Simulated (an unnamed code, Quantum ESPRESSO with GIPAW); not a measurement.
# C_Q, η_Q and the second-order shift of 67Zn in ZnF2

A plane-wave PAW calculation (PBE, the unnamed code) gives this electric field gradient, in 10²¹ V/m² and Cartesian axes, at one Zn site of ZnF2 (atom 1; ZnF6; site symmetry mmm):

```
      0.4515        1.7146        0.0000
      1.7146        0.4515        0.0000
      0.0000        0.0000       -0.9031
```

67Zn has spin 5/2, Q = 0.122 barn and |γ|/2π = 2.6694 MHz/T. The cell is the P4_2/mnm form of a database entry, static and at 0 K. 

**Task.** Find C_Q, η_Q and ν_Q, and the shift and width of the central transition under fast MAS at 14.1 T and 20 T.

1. The tensor is symmetric and traceless. Its eigenvalues, ordered by size, are V_xx = -0.9031, V_yy = -1.2631 and V_zz = 2.1661.

2. η_Q = (V_xx − V_yy)/V_zz = 0.166.

3. C_Q = eQV_zz/h. One unit of 10²¹ V/m² with one barn gives 24.18 MHz, so C_Q = 24.18 × 0.122 × 2.1661 = 6.390 MHz. A spectrum shows its size, not its sign.

4. ν_Q = 3C_Q/[2I(2I−1)] = 0.958 MHz in size, and P_Q = |C_Q|√(1 + η²/3) = 6.419 MHz.

5. The resonances lie at ν0 = 37.64 and 53.39 MHz, so ν_Q/ν0 is 0.025 at most and second order holds. The centre of gravity moves by δ_Q = −(3/40)(P_Q/ν0)² F × 10⁶ ppm, with F = [I(I+1) − 3/4]/[I²(2I−1)²] = 0.08: -175 ppm at 14.1 T and -86.7 ppm at 20 T.

6. Summing the second-order term over orientations gives a full width of 391 ppm (15 kHz) and 194 ppm (10 kHz). In ppm both fall as 1/B²: (14.1/20)² = 0.497. The spinning rate must pass the static width for this shape to show cleanly.

Cost of the run (unnamed code, SCF and fields at the nuclei, PBE, ZnF2, 6 atoms, k-mesh 4×4×6, cutoff 420 eV): 0.81 s of wall time on 4 threads of Intel Xeon Platinum 8488C (Sapphire Rapids), shared host.

[Banner, clock, file and message-heading lines were taken out of the pw.x and gipaw.x logs.]

[Logs are printed without paths, hosts, clocks, repeated set-up lines and the standing remarks that a program may print on its own settings, such as how far it seeks lower states.]

[Hosts, paths, dates, database ids (printed as entryN), source tags and the programs' standing remarks are cut or masked in the printed files.]

[This study's Quantum ESPRESSO runs used a patched development version (8.0dev).]
